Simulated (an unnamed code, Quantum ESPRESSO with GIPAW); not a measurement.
# BN: reducing one 15N shielding tensor by hand

A GIPAW calculation (PBEsol, plane-wave PAW, Quantum ESPRESSO with GIPAW in a patched development version; no macroscopic shape term) gives this shielding tensor, in ppm and Cartesian axes, for one N site of BN (atom 1; bound to B4; site symmetry 3m):

```
    179.19        0.00        0.00
      0.00      179.19        0.00
      0.00        0.00      209.93
```

The cell is the P6_3mc form of a database entry, atoms relaxed, static and at 0 K.

**Task.** Find the isotropic shielding, the principal values, span and skew, and the reduced anisotropy and asymmetry.

1. The isotropic value is a third of the trace: (179.19 + 179.19 + 209.93) / 3 = 189.4 ppm.

2. Line positions depend to first order on the symmetric part alone, (σ + σᵀ)/2, which here differs from the tensor by rounding at most. Less the isotropic value it is

```
    -10.25        0.00        0.00
      0.00      -10.25        0.00
      0.00        0.00       20.49
```

3. For this traceless matrix D, let p = tr(D²)/6 = 105.0 and q = det(D)/2 = 1076. With φ = arccos(q / p^(3/2)) / 3 = 0.00°, the eigenvalues are 2√p cos(φ + 120°·m): 20.5, -10.2 and -10.2. So σ11 = 179.2, σ22 = 179.2 and σ33 = 209.9 ppm.

4. Span Ω = σ33 − σ11 = 30.7 ppm. Skew κ = 3(σ_iso − σ22)/Ω = 1.00.

5. In the Haeberlen order, zz is the value farthest from σ_iso (209.9), yy the nearest (179.2). The reduced anisotropy is σ_zz − σ_iso = 20.5 ppm and η = (σ_yy − σ_xx)/(σ_zz − σ_iso) = 0.00. η = 0 and κ = ±1 follow from the axis through the site.

6. From the shielding alone, a static powder pattern of a rigid site is 30.7 ppm wide, with its peak 30.7 ppm from the most shielded edge.

Measured cost of this study's runs, whether or not they are used above (PBEsol, BN, 4 atoms, k-mesh 11×11×6, cutoff 55 Ry), all on 2 MPI ranks of Arm Neoverse V2, shared host:

| program | run | wall time |
| --- | --- | --- |
| Quantum ESPRESSO's pw.x | SCF | 8.7 s |
| Quantum ESPRESSO's gipaw.x | NMR shieldings | 80 s |

Each time is that of one step. Some steps read the files of earlier runs, which need not all be listed here.

[Banner, clock, file and message-heading lines were taken out of the pw.x and gipaw.x logs.]

[Logs are printed without paths, hosts, clocks, repeated set-up lines and the standing remarks that a program may print on its own settings, such as how far it seeks lower states.]

[Hosts, paths, dates, database ids (printed as entryN), source tags and the programs' standing remarks are cut or masked in the printed files.]

[This study's Quantum ESPRESSO runs used a patched development version (8.0dev).]
